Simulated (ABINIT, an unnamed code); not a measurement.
# How the form of the self-energy moves the gap of CaS (Oldhamite), part 2 of 2

Aim: compare treatments of exchange, screening and correlation for the gap of CaS (Oldhamite).

ABINIT 10.8.3; PBE and many-body steps on it, plane waves. Known limits of the many-body steps: not at the basis limit.

So far. Step 3 (Screening, 6×6×6 mesh, 348 bands, screening to 283 eV): Local fields lower ε∞ by 15 %. Step 4 (G0W0, Godby-Needs plasmon pole): The gap on the mesh goes from 2.35 eV to 4.31 eV, a correction of +1.95 eV.

The database entry behind the starting cell differs from later determinations by our own check (0.1 to 0.3 % short, probably kX units), so it need not match the best structure at ambient conditions.

**5. G0W0, von der Linden-Horsch plasmon pole**

Level of this step: G0W0 on PBE, plane waves, norm-conserving pseudopotentials (ABINIT).

The input, run.abi:

```
acell 3*1.0 Angstrom
rprim 
  -0.000000000000 2.843000000000 2.843000000000
  2.843000000000 0.000000000000 2.843000000000
  2.843000000000 2.843000000000 0.000000000000
ntypat 2
znucl 20 16
natom 2
typat 1 2
xred 
  0.000000000000 0.000000000000 0.000000000000
  0.500000000000 0.500000000000 0.500000000000
pp_dirpath "pseudos"
pseudos "Ca.upf, S.upf"
ecut 28
ngkpt 6 6 6
nshiftk 1
shiftk 0 0 0
kptopt 1
chksymbreak 0
istwfk *1
occopt 1
irdwfk 1
optdriver 4
nband 348
gwcalctyp 0
ecutsigx 28
symsigma 1
nkptgw 2
kptgw 
  0.0000000000 0.0000000000 0.0000000000
  0.5000000000 0.5000000000 0.0000000000
bdgw 
  6 11
  7 10
ecuteps 10.4
irdscr 1
ppmodel 3
indata_prefix "in"
outdata_prefix "out"
tmpdata_prefix "tmp"
```

The run is started by

```bash
$ OMP_NUM_THREADS=1 mpirun -n 4 abinit run.abi > log
```

Log:

```text
.Version 10.8.3 of ABINIT. v10.8.2 released Aug 2026.

 Symmetries : space group Fm -3 m (#225); Bravais cF (face-center cubic)
[... echo of the input left out ...]
== DATASET  1 ==================================================================
-   mpi_nproc: 4, omp_nthreads: 1 (-1 if OMP is not activated)

--- !DatasetInfo
iteration_state: {dtset: 1, }
dimensions: {natom: 2, nkpt: 16, mband: 348, nsppol: 1, nspinor: 1, nspden: 1, mpw: 2210, }
cutoff_energies: {ecut:  28.0, pawecutdg:  -1.0, }
electrons: {nelect:   1.60000000E+01, charge:   0.00000000E+00, occopt:   1.00000000E+00, tsmear:   1.00000000E-02, }

 SIGMA: Calculation of the GW corrections

 Based on a program developped by R.W. Godby, V. Olevano, G. Onida, and L. Reining.
 Incorporated in ABINIT by V. Olevano, G.-M. Rignanese, and M. Torrent.
.Using double precision arithmetic ; gwpc =  8

[... cell and pseudopotentials left out ...]
--------------------------------------------------------------------------------

 ==== K-mesh for the wavefunctions ====
 Number of points in the irreducible wedge :    16
[... list of points left out ...]
 Together with 48 symmetry operations and time-reversal symmetry
 yields   216 points in the full Brillouin Zone.

 ==== Q-mesh for screening function ====
 Number of points in the irreducible wedge :    16
[... list of points left out ...]
 Together with 48 symmetry operations and time-reversal symmetry
 yields   216 points in the full Brillouin Zone.

 vcoul_init : cutoff-mode = AUXILIARY_FUNCTION
 q-points for optical limit:   1
     1)      0.000010    0.000020    0.000030
 setmesh: FFT mesh size selected  =    40x   40x   40
          total number of points  =        64000

 Number of electrons calculated from density =   16.0000; Expected =   16.0000
[...]
number of omega for Sigma on real axis              0
 max omega for Sigma on real axis  [eV]           0.00
 zcut for avoiding poles [eV]                     0.10

 EPSILON^-1 parameters (SCR file):
 dimension of the eps^-1 matrix on file            531
 dimension of the eps^-1 matrix used               531
 number of plane-waves for wavefunctions          2133
 number of bands                                   348
 number of q-points in IBZ                          16
 number of frequencies                               2
 number of real frequencies                          1
 number of imag frequencies                          1

 matrix elements of self-energy operator (all in [eV])

 Perturbative Calculation

--- !SelfEnergy_ee
iteration_state: {dtset: 1, }
kpoint     : [   0.000,    0.000,    0.000, ]
spin       : 1
KS_gap     :    4.163
QP_gap     :    6.846
Delta_QP_KS:    2.684
data: !SigmaeeData |
     Band     E0 <VxcDFT>   SigX SigC(E0)      Z dSigC/dE  Sig(E)    E-E0       E
        6   4.216 -13.121 -16.165   0.796   0.837  -0.195 -15.002  -1.880   2.336
        7   4.216 -13.121 -16.165   0.796   0.837  -0.195 -15.002  -1.880   2.336
        8   4.216 -13.121 -16.165   0.796   0.837  -0.195 -15.002  -1.880   2.336
[...]
--- !SelfEnergy_ee
iteration_state: {dtset: 1, }
kpoint     : [   0.500,    0.500,    0.000, ]
spin       : 1
KS_gap     :    3.162
QP_gap     :    5.410
Delta_QP_KS:    2.248
data: !SigmaeeData |
     Band     E0 <VxcDFT>   SigX SigC(E0)      Z dSigC/dE  Sig(E)    E-E0       E
[...]
9   6.569 -10.205  -5.492  -4.416   0.870  -0.149  -9.946   0.259   6.828
       10   9.816 -15.060  -8.148  -5.340   0.855  -0.170 -13.716   1.344  11.160

== END DATASET(S) ==============================================================
================================================================================

 -outvars: echo values of variables after computation  --------
           etotal      0.0000000000E+00
            nband         348
             nkpt          16
          spgroup         225
 [... the other variables as echoed above ...]

 Calculation completed.
```

This step gave:

| Property | Result |
| --- | --- |
| G0W0 gap on the points computed | 4.492 eV |
| starting gap on the mesh | 2.353 eV |
| k of the valence top | 0, 0, 0 |
| k of the conduction bottom | 0.5, 0.5, 0 |
| Z at the valence top | 0.837 |
| Z at the conduction bottom | 0.87 |
| least direct G0W0 gap on the computed points | 5.41 eV |

Against G0W0 in ABINIT (6×6×6 mesh, 348 bands, screening to 283 eV, Godby-Needs plasmon pole), the gap moves by +0.184 eV.

**6. G0W0, Hybertsen-Louie plasmon pole**

run.abi: that of step 5 with these lines changed.

```diff
@@ -37,3 +37,3 @@
 irdscr 1
-ppmodel 3
+ppmodel 2
 indata_prefix "in"
```

Log:

```text
.Version 10.8.3 of ABINIT. v10.8.2 released Aug 2026.

 Symmetries : space group Fm -3 m (#225); Bravais cF (face-center cubic)
[... echo of the input left out ...]
== DATASET  1 ==================================================================
-   mpi_nproc: 4, omp_nthreads: 1 (-1 if OMP is not activated)

--- !DatasetInfo
iteration_state: {dtset: 1, }
dimensions: {natom: 2, nkpt: 16, mband: 348, nsppol: 1, nspinor: 1, nspden: 1, mpw: 2210, }
cutoff_energies: {ecut:  28.0, pawecutdg:  -1.0, }
[...]
Band     E0 <VxcDFT>   SigX SigC(E0)      Z dSigC/dE  Sig(E)    E-E0       E
[...]
9   6.569 -10.205  -5.492  -4.352   0.851  -0.175  -9.898   0.307   6.876
       10   9.816 -15.060  -8.148  -5.476   0.833  -0.200 -13.863   1.197  11.013

== END DATASET(S) ==============================================================
================================================================================

 -outvars: echo values of variables after computation  --------
           etotal      0.0000000000E+00
            nband         348
             nkpt          16
          spgroup         225
 [... the other variables as echoed above ...]

 Calculation completed.
```

Numbers from this step:

| Property | Result |
| --- | --- |
| G0W0 gap on the points computed | 4.369 eV |
| starting gap on the mesh | 2.353 eV |
| k of the valence top | 0, 0, 0 |
| k of the conduction bottom | 0.5, 0.5, 0 |
| least direct G0W0 gap on the computed points | 5.261 eV |

Against G0W0 in ABINIT (6×6×6 mesh, 348 bands, screening to 283 eV, Godby-Needs plasmon pole), the gap moves by +0.061 eV.

**7. One-shot Hartree-Fock**

This step: one-shot Hartree-Fock on PBE, plane waves, norm-conserving pseudopotentials.

run.abi: that of step 6 with these lines changed.

```diff
@@ -24,4 +24,4 @@
 optdriver 4
-nband 348
-gwcalctyp 0
+nband 12
+gwcalctyp 5
 ecutsigx 28
@@ -35,5 +35,4 @@
   7 10
-ecuteps 10.4
-irdscr 1
-ppmodel 2
+ixc_sigma 40
+fftgw 31
 indata_prefix "in"
```

Log:

```text
.Version 10.8.3 of ABINIT. v10.8.2 released Aug 2026.

 Symmetries : space group Fm -3 m (#225); Bravais cF (face-center cubic)
[... echo of the input left out ...]
== DATASET  1 ==================================================================
-   mpi_nproc: 4, omp_nthreads: 1 (-1 if OMP is not activated)

--- !DatasetInfo
iteration_state: {dtset: 1, }
dimensions: {natom: 2, nkpt: 16, mband: 12, nsppol: 1, nspinor: 1, nspden: 1, mpw: 2210, }
cutoff_energies: {ecut:  28.0, pawecutdg:  -1.0, }
[...]
Band     E0 <VxcDFT>   SigX SigC(E0)      Z dSigC/dE  Sig(E)    E-E0       E
[...]
9   6.569 -10.205  -5.492   0.000   1.000   0.000  -5.492   4.713  11.282
       10   9.816 -15.060  -8.148   0.000   1.000   0.000  -8.148   6.912  16.728

== END DATASET(S) ==============================================================
================================================================================

 -outvars: echo values of variables after computation  --------
           etotal      0.0000000000E+00
            nband          12
             nkpt          16
          spgroup         225
 [... the other variables as echoed above ...]

 Calculation completed.
```

Numbers from this step:

```
quasiparticle gap on the points computed              : 10.11 eV
starting gap on the mesh                              : 2.353 eV
k of the valence top                                  : 0, 0, 0
k of the conduction bottom                            : 0.5, 0.5, 0
least direct quasiparticle gap on the computed points : 11.30 eV
```

Against G0W0 in ABINIT (6×6×6 mesh, 348 bands, screening to 283 eV, Godby-Needs plasmon pole), the gap moves by +5.802 eV.

**8. The runs together**

```tsv
run	mesh	bands	screening cutoff (eV)	DFT gap (eV)	gap on the mesh (eV)	direct (eV)	ε∞ used
G0W0, Godby-Needs plasmon pole	6×6×6	348	283	2.353	4.308	5.196	4.70
G0W0, von der Linden-Horsch plasmon pole	6×6×6	348	283	2.353	4.492	5.410	4.70
G0W0, Hybertsen-Louie plasmon pole	6×6×6	348	283	2.353	4.369	5.261	4.70
one-shot Hartree-Fock	6×6×6	-	-	2.353	10.110	11.301	-
```

**9. Summary of results**

```
G0W0, Godby-Needs plasmon pole           : 4.308 eV
G0W0, von der Linden-Horsch plasmon pole : 4.492 eV
G0W0, Hybertsen-Louie plasmon pole       : 4.369 eV
one-shot Hartree-Fock                    : 10.110 eV
known limits                             : not at the basis limit
```

**Reading.** G0W0, von der Linden-Horsch plasmon pole: +0.184 eV against G0W0, Godby-Needs plasmon pole. G0W0, Hybertsen-Louie plasmon pole: +0.061 eV against G0W0, Godby-Needs plasmon pole. One-shot Hartree-Fock: +5.802 eV against G0W0, Godby-Needs plasmon pole. Bare exchange alone opens the gap to 10.11 eV; against G0W0, correlation takes back 5.80 eV. Bands and cutoff are finite, so the gap is not at the basis limit. The miss can reach some tenths of an eV and take either sign; the mesh is an error of its own. In the G0W0 runs levels were corrected at 2 k points alone, so a gap called «on the mesh» is the least over those, and an edge elsewhere would be missed.

[Paths, hosts, dates, memory and timing lines, banners, echoed tables and standing remarks are left out of the program output.]

[Logs are printed without paths, hosts, clocks, repeated set-up lines and the standing remarks that a program may print on its own settings, such as how far it seeks lower states.]

[Runs of the session that timed out or met a known fault of the program may be left out.]

[Hosts, paths, dates, database ids (printed as entryN), source tags and the programs' standing remarks are cut or masked in the printed files.]

[G0W0 gaps are taken among the corrected bands and points alone; a level outside them can change the order at an edge.]

[Where the unnamed code stands beside ABINIT at settings called matched, ABINIT's density can come from a denser mesh and the files from another edition; pairs whose starting gaps differed by over 0.03 eV were left out, so agreement reads better than it is.]
